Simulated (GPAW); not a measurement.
## BaMg2Sb2 (P-3m1): changed settings of a GW run in GPAW

A base run on BaMg2Sb2 (P-3m1), then changed inputs.

Main program and level: GPAW 26.7.0; LDA and many-body steps on it, plane waves.

### Step 1. Set-up

Symmetry: P-3m1, No. 164, trigonal system. The conventional cell has a = 4.770 Å, b = 4.770 Å, c = 8.100 Å, α = 90.00°, β = 90.00°, γ = 120.00°. Nearest to Ba lie 6 Sb at 3.51 Å. Mg has 4 Sb at 2.89 Å nearest. Nearest to Sb lie 4 Mg at 2.89 Å and 3 Ba at 3.51 Å. Farther neighbours are not listed.

Coordinates:

```
Ba Mg Sb
1.0
     4.77000    0.00000    0.00000
    -2.38500    4.13094    0.00000
     0.00000    0.00000    8.10000
Ba Mg Sb
1 2 2
Direct
  0.00000 0.00000 0.00000
  0.33333 0.66667 0.62470
  0.66667 0.33333 0.37530
  0.33333 0.66667 0.26800
  0.66667 0.33333 0.73200
```

The cell and positions come from the Crystallography Open Database and are kept as given unless a step says otherwise. Spin-orbit coupling is left out unless a step names it.

### Step 2. Base

This step: GPAW 26.7.0; G0W0 on LDA, plane waves, PAW.

G0W0 replaces the xc potential by the self-energy, built once from these orbitals. Only a window of levels is corrected, while the sums run over the empty bands that the input names.

Contents of run.py:

```python
import json
import numpy as np
from gpaw.mpi import world
from gpaw.response.g0w0 import G0W0

gw = G0W0('full.gpw',
    filename='gw',
    kpts=[0, 2],
    bands=(28, 32),
    ecut=24,
    nbands=42,
    integrate_gamma='WS',
    ppa=True)
gw.calculate()
res = {mode: {k: v for k, v in r.items() if k != 'sigma_eskwn'}
       for mode, r in gw.all_results.items()}

if world.rank == 0:
    with open('result.json', 'w') as f:
        json.dump(res, f, default=lambda x: x.tolist())
```

Started as:

```console
$ mpirun -n 4 gpaw python run.py
```

Numbers of over 12 decimals in the logs are rounded to 6 here.

What it wrote:

```text
Using integrator: PointIntegrator
FrequencyGridDescriptor(from 0.000+0.000j to 0.000+27.211j eV, 2 points)
Nonperiodic BCs:  [False False False]
Using integrator: PointIntegrator
FrequencyGridDescriptor(from 0.000+0.000j to 0.000+27.211j eV, 2 points)
Nonperiodic BCs:  [False False False]
  ___  _ _ _
 |   || | | |
 | | || | | |
 |__ ||_____|
 |___|

BZ k-points: Symmetries present (total): 12

  [... matrices ...]
18 k-points: 3 x 3 x 2 Monkhorst-Pack grid + [0.000000,0.000000,1/4]
6 k-points in the irreducible part of the Brillouin zone
       k-points in crystal coordinates                weights
   0:     0.00000000    0.00000000    0.00000000          1/18
   1:     0.00000000    0.00000000    0.50000000          1/18
   2:     0.33333333    0.00000000    0.00000000          6/18
   3:     0.33333333    0.00000000    0.50000000          6/18
   4:     0.33333333    0.33333333    0.00000000          2/18
   5:     0.33333333    0.33333333    0.50000000          2/18

Distributing spins, k-points and bands (1 x 2 x 4) over 4 processes
Number of blocks: 1

Quasi particle states:
k-points (IBZ indices): [0, 2]
Band range: (28, 32)
  [... matrices ...]
Computational parameters:
Plane wave cut-off: 24 eV
Number of bands: 42
Coulomb cutoff: None
Broadening: 0.1 eV

fxc modes: GW
Kernel: RPA
Using Godby-Needs plasmon-pole approximation:
  Fitting energy: i*E0, E0 = 1.000 Hartree
Summing all q:

Calculating screened Coulomb potential
No Coulomb truncation
FrequencyGridDescriptor(from 0.000+0.000j to 0.000+27.211j eV, 2 points)
Removing empty qpoint cache files...

Calculating chi0 body with:
    Ground state adapter containing:
    Number of spins: 1
    Number of kpoints: 18
    Number of irreducible kpoints: 6
    Number of completely occupied states: 30
    Number of partially occupied states: 30
    Occupied states memory: 10.546875 M / cpu

    Linear response parametrization:
    q_c: [0.0, 0.0, 0.0]
    Number of frequency points: 2
    Planewave cutoff: 24.0
    Number of bands: 42
    Number of planewaves: 37
    Broadening (eta): 1e-06
    comm.size: 4
    kncomm.size: 4
    blockcomm.size: 1

    Memory estimate of potentially large arrays:
        chi0_wGG: 0.041779 M / cpu
Integrating chi0 body.

Symmetries of q_c:
    Direct symmetries (Uq -> q): 12
    Indirect symmetries (TUq -> q): 0
In total 12 allowed symmetries.

  [... matrices ...]
6 groups of equivalent kpoints. 66.666667% reduction.

Integral kind: response function
Integrating chi0 head and wings.

Symmetries of q_c:
    Direct symmetries (Uq -> q): 12
    Indirect symmetries (TUq -> q): 0
In total 12 allowed symmetries.

  [... matrices ...]
6 groups of equivalent kpoints. 66.666667% reduction.

Integral kind: response function wings

Calculating chi0 body with:
    Ground state adapter containing:
    Number of spins: 1
    Number of kpoints: 18
    Number of irreducible kpoints: 6
    Number of completely occupied states: 30
    Number of partially occupied states: 30
    Occupied states memory: 10.546875 M / cpu

[... the further q-points ...]

Results:
f:      Occupation numbers
eps:     KS-eigenvalues [eV]
vxc:     KS vxc [eV]
exx:     Exact exchange [eV]
sigma:   Self-energies [eV]
dsigma:  Self-energy derivatives
Z:       Renormalization factors
qp:      QP-energies [eV]

k-point 0 (0): (0.000, 0.000, 0.000)                GW
band       f     eps     vxc     exx   sigma  dsigma       Z      qp
                                                                   GW
  28   1.000   4.617 -12.707 -13.993   2.446  -0.248   0.802   5.547
  29   1.000   4.617 -12.707 -13.993   2.449  -0.247   0.802   5.549
  30   0.000   6.044 -11.039  -6.734  -2.116  -0.230   0.813   7.824
  31   0.000   6.093 -10.601  -6.523  -2.092  -0.241   0.806   7.692

k-point 1 (2): (0.333, 0.000, 0.000)                GW
band       f     eps     vxc     exx   sigma  dsigma       Z      qp
                                                                   GW
  28   1.000   3.607 -11.829 -13.170   2.344  -0.268   0.788   4.398
  29   1.000   3.772 -12.014 -13.483   2.449  -0.268   0.789   4.545
  30   0.000   5.656  -9.331  -5.388  -2.177  -0.237   0.808   7.084
  31   0.000   7.175 -10.445  -5.979  -2.208  -0.235   0.810   9.004
```

Wall time 15 s (4 MPI ranks of Arm Neoverse N1, shared host); peak memory 1.6 GiB.

This step gave:

* G0W0 gap on the points computed: 1.535 eV
* least direct G0W0 gap on the computed points: 2.143 eV
* Z at the valence top: 0.8017
* Z at the conduction bottom: 0.8084
* starting gap on the mesh: 1.039 eV
* k of the valence top: 0, 0, 0
* k of the conduction bottom: 0.3333, 0, 0

The gap on the mesh goes from 1.04 eV to 1.54 eV, a correction of +0.50 eV.

### Step 3. Fit frequency of the plasmon pole

run.py, as its differences from that of step 2:

```diff
@@ -9,6 +9,7 @@
     bands=(28, 32),
-    ecut=24,
-    nbands=42,
+    ecut=32,
+    nbands=65,
     integrate_gamma='WS',
-    ppa=True)
+    ppa=True,
+    E0=5.0)
 gw.calculate()
```

Started as:

```console
$ mpirun -n 4 gpaw python run.py
```

What it wrote:

```text
Using integrator: PointIntegrator
FrequencyGridDescriptor(from 0.000+0.000j to 0.000+5.000j eV, 2 points)
Nonperiodic BCs:  [False False False]
Using integrator: PointIntegrator
FrequencyGridDescriptor(from 0.000+0.000j to 0.000+5.000j eV, 2 points)
Nonperiodic BCs:  [False False False]
  ___  _ _ _
 |   || | | |
 | | || | | |
 |__ ||_____|
 |___|

BZ k-points: Symmetries present (total): 12

  [... matrices ...]
18 k-points: 3 x 3 x 2 Monkhorst-Pack grid + [0.000000,0.000000,1/4]
6 k-points in the irreducible part of the Brillouin zone
       k-points in crystal coordinates                weights
   0:     0.00000000    0.00000000    0.00000000          1/18
   1:     0.00000000    0.00000000    0.50000000          1/18
   2:     0.33333333    0.00000000    0.00000000          6/18
   3:     0.33333333    0.00000000    0.50000000          6/18
   4:     0.33333333    0.33333333    0.00000000          2/18
   5:     0.33333333    0.33333333    0.50000000          2/18

Distributing spins, k-points and bands (1 x 2 x 4) over 4 processes
Number of blocks: 1

Quasi particle states:
k-points (IBZ indices): [0, 2]
Band range: (28, 32)
  [... matrices ...]
Computational parameters:
Plane wave cut-off: 32 eV
Number of bands: 65
Coulomb cutoff: None
Broadening: 0.1 eV

fxc modes: GW
Kernel: RPA
Using Godby-Needs plasmon-pole approximation:
  Fitting energy: i*E0, E0 = 0.184 Hartree
Summing all q:

Calculating screened Coulomb potential
No Coulomb truncation
FrequencyGridDescriptor(from 0.000+0.000j to 0.000+5.000j eV, 2 points)
Removing empty qpoint cache files...

Calculating chi0 body with:
    Ground state adapter containing:
    Number of spins: 1
    Number of kpoints: 18
    Number of irreducible kpoints: 6
    Number of completely occupied states: 30
[...]
q_c: [0.0, 0.0, 0.0]
    Number of frequency points: 2
    Planewave cutoff: 32.0
    Number of bands: 65
    Number of planewaves: 67
    Broadening (eta): 1e-06
    comm.size: 4
    kncomm.size: 4
    blockcomm.size: 1

    Memory estimate of potentially large arrays:
        chi0_wGG: 0.136993 M / cpu
Integrating chi0 body.

Symmetries of q_c:
    Direct symmetries (Uq -> q): 12
    Indirect symmetries (TUq -> q): 0
In total 12 allowed symmetries.

  [... matrices ...]
6 groups of equivalent kpoints. 66.666667% reduction.

Integral kind: response function
Integrating chi0 head and wings.

Symmetries of q_c:
    Direct symmetries (Uq -> q): 12
    Indirect symmetries (TUq -> q): 0
In total 12 allowed symmetries.

  [... matrices ...]
6 groups of equivalent kpoints. 66.666667% reduction.

Integral kind: response function wings

Calculating chi0 body with:
    Ground state adapter containing:
    Number of spins: 1
    Number of kpoints: 18
    Number of irreducible kpoints: 6
    Number of completely occupied states: 30
    Number of partially occupied states: 30
    Occupied states memory: 10.546875 M / cpu

[... the further q-points ...]

Results:
f:      Occupation numbers
eps:     KS-eigenvalues [eV]
vxc:     KS vxc [eV]
exx:     Exact exchange [eV]
sigma:   Self-energies [eV]
dsigma:  Self-energy derivatives
Z:       Renormalization factors
qp:      QP-energies [eV]

k-point 0 (0): (0.000, 0.000, 0.000)                GW
band       f     eps     vxc     exx   sigma  dsigma       Z      qp
                                                                   GW
  28   1.000   4.617 -12.707 -13.993   2.003  -0.319   0.758   5.161
  29   1.000   4.617 -12.707 -13.993   2.005  -0.319   0.758   5.162
  30   0.000   6.044 -11.039  -6.734  -2.840  -0.306   0.766   7.166
[...]
k-point 1 (2): (0.333, 0.000, 0.000)                GW
band       f     eps     vxc     exx   sigma  dsigma       Z      qp
                                                                   GW
[...]
30   0.000   5.656  -9.331  -5.388  -2.797  -0.307   0.765   6.533
  31   0.000   7.175 -10.445  -5.979  -3.060  -0.318   0.759   8.242
```

Wall time 24 s (4 MPI ranks); peak memory 1.6 GiB.

This step gave:

- G0W0 gap on the points computed: 1.371 eV
- least direct G0W0 gap on the computed points: 1.949 eV
- Z at the valence top: 0.7583
- Z at the conduction bottom: 0.7652
- starting gap on the mesh: 1.039 eV
- k of the valence top: 0, 0, 0
- k of the conduction bottom: 0.3333, 0, 0

Against G0W0 in GPAW (3×3×2 mesh, 42 bands, screening to 24 eV, Godby-Needs plasmon pole), the gap moves by −0.164 eV.

### Step 4. Unknown treatment of q = 0

run.py, as its differences from that of step 3:

```diff
@@ -11,5 +11,4 @@
     nbands=65,
-    integrate_gamma='WS',
-    ppa=True,
-    E0=5.0)
+    integrate_gamma='analytic',
+    ppa=True)
 gw.calculate()
```

Started as:

```console
$ mpirun -n 4 gpaw python run.py
```

What it wrote:

```text

--- the script ended with ---
KeyError: 'analytic'
```

It took 12 s on 4 MPI ranks; peak memory 0.49 GiB.

The run stopped with an error after 12 s.

The fault put into this input: unknown treatment of q = 0.

### Step 5. Side by side

Times are wall times on 4 MPI ranks of Arm Neoverse N1, shared host, good to a factor of about two.

```csv
run,mesh,bands,screening cutoff (eV),DFT gap (eV),gap on the mesh (eV),direct (eV),time
base,3×3×2,42,24,1.039,1.535,2.143,15 s
fit frequency of the plasmon pole,3×3×2,65,32,1.039,1.371,1.949,24 s
```

### Step 6. Summary of results

```yaml
base: 1.535 eV
fit_frequency_of_the_plasmon_pole: 1.371 eV
known_limits: not at the basis limit; no spin-orbit coupling; coarse k mesh
```

**Reading.** Fit frequency of the plasmon pole: −0.164 eV against base (keys changed: ecut_chi, nbands and E0; the shift is their joint effect). Bands and cutoff are finite, so the gap is not at the basis limit. The miss can reach some tenths of an eV and take either sign; the mesh is an error of its own. These stock PAW sets were not made for GW. In the G0W0 runs levels were corrected at 2 k points alone, so a gap called «on the mesh» is the least over those, and an edge elsewhere would be missed. A denser mesh or path gives a starting gap of 0.78 eV: the GW mesh misses a band edge, so its gaps are not the fundamental one. The 3×3×2 mesh is coarse for this cell, which bears on the long-range parts of exchange and screening. The many-body steps are scalar-relativistic: spin-orbit coupling is not in them.

[Paths, hosts, dates, memory and timing lines, banners, echoed tables and standing remarks are left out of the program output.]

[Logs are printed without paths, hosts, clocks, repeated set-up lines and the standing remarks that a program may print on its own settings, such as how far it seeks lower states.]

[Runs of the session that timed out or met a known fault of the program may be left out.]

[Hosts, paths, dates, database ids (printed as entryN), source tags and the programs' standing remarks are cut or masked in the printed files.]
